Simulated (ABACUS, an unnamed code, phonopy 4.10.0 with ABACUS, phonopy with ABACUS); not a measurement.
# CsPbBr3 (Pm-3m): converging finite-displacement phonons, part 3 of 3

Aim: how the phonons of CsPbBr3 (Pm-3m) from displaced cells move with one setting.

ABACUS 3.10.1; DFT LDA, scalar-relativistic, plane waves, PseudoDojo norm-conserving pseudopotentials (first level; the others are named where they enter).

So far, highest optical zone-centre mode (no LO-TO term) (cm⁻¹): step 5 (force constants by phonopy, shift 0.001 Å) 91.3; step 7 (displacement 0.005 Å) 91.8; step 10 (displacement 0.05 Å) 92.7; step 13 (displacement 0.1 Å) 95.2.

## (15) Forces on displaced atoms, shift 0.2 Å

No relaxation ended before, so this is the starting cell.

Input file forces.py:

```python
import os
import numpy as np
from ase.io import read, write
import re
import subprocess
from ase.calculators.calculator import Calculator, all_changes
from ase.data import atomic_masses, atomic_numbers
from ase.units import Bohr, GPa
from glob import glob

INPUT = """INPUT_PARAMETERS
calculation scf
basis_type pw
dft_functional lda
ecutwfc 48.0
pseudo_dir ../pseudo
smearing_method gauss
smearing_sigma 0.002
scf_thr 1e-10
scf_nmax 200
mixing_type broyden
mixing_beta 0.5
symmetry 1
cal_force 1
cal_stress 0
"""
KPT = "K_POINTS\n0\nGamma\n4 4 4 0 0 0\n"


class Abacus(Calculator):
    implemented_properties = ['energy', 'free_energy', 'forces', 'stress']

    def calculate(self, atoms=None, properties=None, system_changes=all_changes):
        super().calculate(atoms, properties, system_changes)
        a, d = self.atoms, self.directory
        elements = list(dict.fromkeys(a.symbols))
        stru = 'ATOMIC_SPECIES\n' + ''.join(f'{e} {atomic_masses[atomic_numbers[e]]:.4f} {e}.upf\n' for e in elements)
        stru += f'\nLATTICE_CONSTANT\n{1 / Bohr:.10f}\n\nLATTICE_VECTORS\n' + ''.join('%.10f %.10f %.10f\n' % tuple(v) for v in a.cell)
        stru += '\nATOMIC_POSITIONS\nDirect\n'
        for e in elements:
            x = a.get_scaled_positions(wrap=False)[a.symbols == e]
            stru += f'\n{e}\n0.0\n{len(x)}\n' + ''.join('%.10f %.10f %.10f 1 1 1\n' % tuple(v) for v in x)
        os.makedirs(d, exist_ok=True)
        for name, text in (('INPUT', INPUT), ('KPT', KPT), ('STRU', stru)):
            open(f'{d}/{name}', 'w').write(text)
        subprocess.run('abacus > abacus.out', shell=True, cwd=d, check=True)
        log = open(f'{d}/OUT.ABACUS/running_scf.log').read()
        if 'convergence has not been achieved' in log:
            raise RuntimeError('SCF not converged')
        rows = lambda head, n, k: np.array([l.split()[-3:] for l in log.split(head)[-1].split('\n') if len(l.split()) == k and re.search(r'\d\.\d', l)][:n], float)
        self.results['energy'] = self.results['free_energy'] = float(re.findall(r'!FINAL_ETOT_IS\s+(\S+)', log)[-1])
        self.results['forces'] = rows('TOTAL-FORCE (eV/Angstrom)', len(a), 4)
        if 'TOTAL-STRESS' in log:
            self.results['stress'] = -rows('TOTAL-STRESS (KBAR)', 3, 3).flat[[0, 4, 8, 5, 2, 1]] * 0.1 * GPa


def calculator(label):
    return Abacus(directory=label)

forces = []
for name in sorted(glob('POSCAR-*')):
    atoms = read(name, format='vasp')
    atoms.calc = calculator(name.replace('POSCAR', 'disp'))
    forces.append(atoms.get_forces())
    print(name, 'energy', round(atoms.get_potential_energy(), 6), 'eV  largest force', round(float(abs(forces[-1]).max()), 5), 'eV/A', flush=True)
np.save('forces.npy', np.array(forces))
```

Input file POSCAR:

```
Cs Pb Br
 1.0000000000000000
     5.8700000000000001    0.0000000000000000    0.0000000000000000
     0.0000000000000000    5.8700000000000001    0.0000000000000000
     0.0000000000000000    0.0000000000000000    5.8700000000000001
 Cs  Pb  Br 
   1   1   3
Direct
  0.0000000000000000  0.0000000000000000  0.0000000000000000
  0.5000000000000000  0.5000000000000000  0.5000000000000000
  0.0000000000000000  0.5000000000000000  0.5000000000000000
  0.5000000000000000  0.0000000000000000  0.5000000000000000
  0.5000000000000000  0.5000000000000000  0.0000000000000000
```

Input file displace.py:

```python
import phonopy
from phonopy.interface.calculator import read_crystal_structure, write_supercells_with_displacements

cell, info = read_crystal_structure('POSCAR', interface_mode='vasp')
ph = phonopy.Phonopy(cell, supercell_matrix=[1, 1, 1], primitive_matrix='P')
ph.generate_displacements(distance=0.2)
write_supercells_with_displacements('vasp', ph.supercell, ph.supercells_with_displacements)
ph.save('phonopy_disp.yaml')
print(len(ph.supercells_with_displacements), 'displaced supercells of', len(ph.supercell), 'atoms')
```

Launch:

```sh
python displace.py
OMP_NUM_THREADS=2 python forces.py
```

Log:

```text
Info: Local MPI proc number: 1,OpenMP thread number: 2,Total thread number: 2,Local thread limit: 96
POSCAR-001 energy -3843.865254 eV  largest force 0.03367 eV/A
Info: Local MPI proc number: 1,OpenMP thread number: 2,Total thread number: 2,Local thread limit: 96
POSCAR-002 energy -3843.819984 eV  largest force 0.51531 eV/A
Info: Local MPI proc number: 1,OpenMP thread number: 2,Total thread number: 2,Local thread limit: 96
POSCAR-003 energy -3843.84198 eV  largest force 0.32778 eV/A
```

The largest force components lie between 0.034 and 0.52 eV/Å.

## (16) Force constants by phonopy, shift 0.2 Å

Input file phonons.py:

```python
import numpy as np
import phonopy

ph = phonopy.load('phonopy_disp.yaml', produce_fc=False, is_nac=False)
f = np.load('forces.npy')
ph.forces = f - f.mean(axis=1, keepdims=True)
ph.produce_force_constants()
ph.symmetrize_force_constants()
ph.run_qpoints([[0, 0, 0]])
print('THz', np.round(ph.qpoints.frequencies[0], 3))
ph.set_irreps([0, 0, 0], degeneracy_tolerance=0.05)
ph.show_irreps()
```

Launch:

```sh
python phonons.py
```

Log:

```text
THz [-0.821 -0.821 -0.821 -0.504 -0.504 -0.504 -0.     0.     0.     1.009
  1.009  1.009  3.131  3.131  3.131]

-------------------------------
  Irreducible representations
-------------------------------
q-point: [0. 0. 0.]
Point group: m-3m
Point group at q-point: m-3m

Original rotation matrices:

     1         2         3         4         5         6
 --------  --------  --------  --------  --------  --------
  1  0  0  -1  0  0   0 -1  0   0  1  0  -1  0  0   1  0  0
  0  1  0   0 -1  0   1  0  0  -1  0  0   0 -1  0   0  1  0
  0  0  1   0  0 -1   0  0  1   0  0 -1   0  0  1   0  0 -1

     7         8         9        10        11        12
 --------  --------  --------  --------  --------  --------
[...]
13        14        15        16        17        18
 --------  --------  --------  --------  --------  --------
[...]
37        38        39        40        41        42
[...]
43        44        45        46        47        48
[...]
Transformation matrix:

 1.000  0.000  0.000
 0.000  1.000  0.000
[...]
C2        sgd       C3        S6        C4        S4
[...]
C3        S6        C2        sgd       C3        S6
[...]
C4        S4        C3        S6        C4        S4
[...]
C3        S6        C2        sgd       C3        S6
 --------  --------  --------  --------  --------  --------
[...]
C2        sgd       C3        S6        C4        S4
 --------  --------  --------  --------  --------  --------
[...]
0  0 -1   0  0  1   0  0 -1   0  0  1   0  0 -1   0  0  1
  0 -1  0   0  1  0  -1  0  0   1  0  0   0  1  0   0 -1  0

Character table:

  1 (  -0.821): T1u
    ( 3,   0.0) ( 3, 180.0) ( 1,   0.0) ( 1, 180.0) ( 1, 180.0) ( 1,   0.0)
    ( 1,   0.0) ( 1, 180.0) ( 1, 180.0) ( 1,   0.0) ( 1, 180.0) ( 1,   0.0)
    ( 1, 180.0) ( 1,   0.0) ( 1, 180.0) ( 1,   0.0) ( 0,   0.0) ( 0,   0.0)
[...]
4 (  -0.504): T2u
[...]
7 (  -0.000): T1u
[...]
10 (   1.009): T1u
[...]
13 (   3.131): T1u
[...]
( 0,   0.0) ( 0,   0.0) ( 1, 180.0) ( 1,   0.0) ( 0,   0.0) ( 0,   0.0)
    ( 1, 180.0) ( 1,   0.0) ( 0,   0.0) ( 0,   0.0) ( 1,   0.0) ( 1, 180.0)
```

The highest optical mode goes from 91 cm⁻¹ in the first run to 104 cm⁻¹ in the same cell.

## (17) Side by side: ABACUS LDA PseudoDojo 48, shift 0.001 A and ABACUS LDA PseudoDojo 48, shift 0.2 A

Numbers from this step:

| Item | Value |
| --- | --- |
| root-mean-square difference | 6.69 cm⁻¹ |
| largest difference | 13.13 cm⁻¹ |

Optical modes, paired by symmetry label. Frequencies side by side, by row:

```csv
q (reciprocal lattice),mode,"ABACUS LDA PseudoDojo 48, shift 0.001 A (cm⁻¹)","ABACUS LDA PseudoDojo 48, shift 0.2 A (cm⁻¹)"
0 0 0,1,-27.58,-27.38
0 0 0,2,-27.58,-27.38
0 0 0,3,-27.58,-27.38
0 0 0,4,-18.88,-16.81
0 0 0,5,-18.88,-16.81
0 0 0,6,-18.88,-16.81
0 0 0,10,32.1,33.64
0 0 0,11,32.1,33.64
0 0 0,12,32.1,33.64
0 0 0,13,91.3,104.4
0 0 0,14,91.3,104.4
0 0 0,15,91.3,104.4
```

The largest difference on the solved modes is 13.1 cm⁻¹, 14 % of the first level's highest frequency, on a mode that goes from 91 to 104 cm⁻¹.

## (18) All levels side by side

Results are set side by side.

Optical modes at the zone centre, no LO-TO term. Levels:

| level | volume (Å³/atom) | highest (cm⁻¹) | median (cm⁻¹) | lowest optical (cm⁻¹) | imaginary modes |
| --- | --- | --- | --- | --- | --- |
| ABACUS LDA PseudoDojo 48, shift 0.001 A | 40.45 | 91.3 | 6.6 | -27.6 | 6 |
| ABACUS LDA PseudoDojo 48, shift 0.005 A | 40.45 | 91.8 | 6.4 | -28.9 | 6 |
| ABACUS LDA PseudoDojo 48, shift 0.05 A | 40.45 | 92.7 | 6.5 | -29 | 6 |
| ABACUS LDA PseudoDojo 48, shift 0.1 A | 40.45 | 95.2 | 7 | -28.6 | 6 |
| ABACUS LDA PseudoDojo 48, shift 0.2 A | 40.45 | 104.4 | 8.4 | -27.4 | 6 |

The highest mode spans 91.3 to 104.4 cm⁻¹ over the rows.

## (19) Results

| Item | Value |
| --- | --- |
| highest and lowest optical mode, ABACUS LDA PseudoDojo 48, shift 0.001 A | 91 and -28 cm⁻¹ |
| highest and lowest optical mode, ABACUS LDA PseudoDojo 48, shift 0.005 A | 92 and -29 cm⁻¹ |
| highest and lowest optical mode, ABACUS LDA PseudoDojo 48, shift 0.05 A | 93 and -29 cm⁻¹ |
| highest and lowest optical mode, ABACUS LDA PseudoDojo 48, shift 0.1 A | 95 and -29 cm⁻¹ |
| highest and lowest optical mode, ABACUS LDA PseudoDojo 48, shift 0.2 A | 104 and -27 cm⁻¹ |
| highest optical zone-centre mode (no LO-TO term) (first level) | 91.3 cm⁻¹ |

**Reading.** No other member stays within 1 cm⁻¹ of the first run. With ABACUS LDA the optical modes of CsPbBr3 at the zone centre run from 28i to 91 cm⁻¹, so the structure is a saddle point at this level. Without the LO-TO term the highest polar mode is the transverse one. The rows at large shifts hold anharmonic terms. Every level has imaginary modes at the zone centre, so this structure is a saddle point. Against the first run, shift 0.005 Å comes nearest (1.4 cm⁻¹ at most) and shift 0.2 Å is farthest (13.1 cm⁻¹). The first run is the reference of this series, not a converged limit; all members share the starting cell, since no relaxation ended. These are harmonic frequencies in the cell as listed, which was not relaxed: anharmonic shifts and linewidths are left out, and soft modes can hang on that cell. Spin-orbit coupling is left out, which can matter for the heavy elements here. The unnamed code's run uses PAW files made for PBE under another functional.

[Host names and launcher messages were left out of these logs when they were recorded.]

[Logs are printed without paths, hosts, clocks, repeated set-up lines and the standing remarks that a program may print on its own settings, such as how far it seeks lower states.]

[Hosts, paths, dates, database ids (printed as entryN), source tags and the programs' standing remarks are cut or masked in the printed files.]
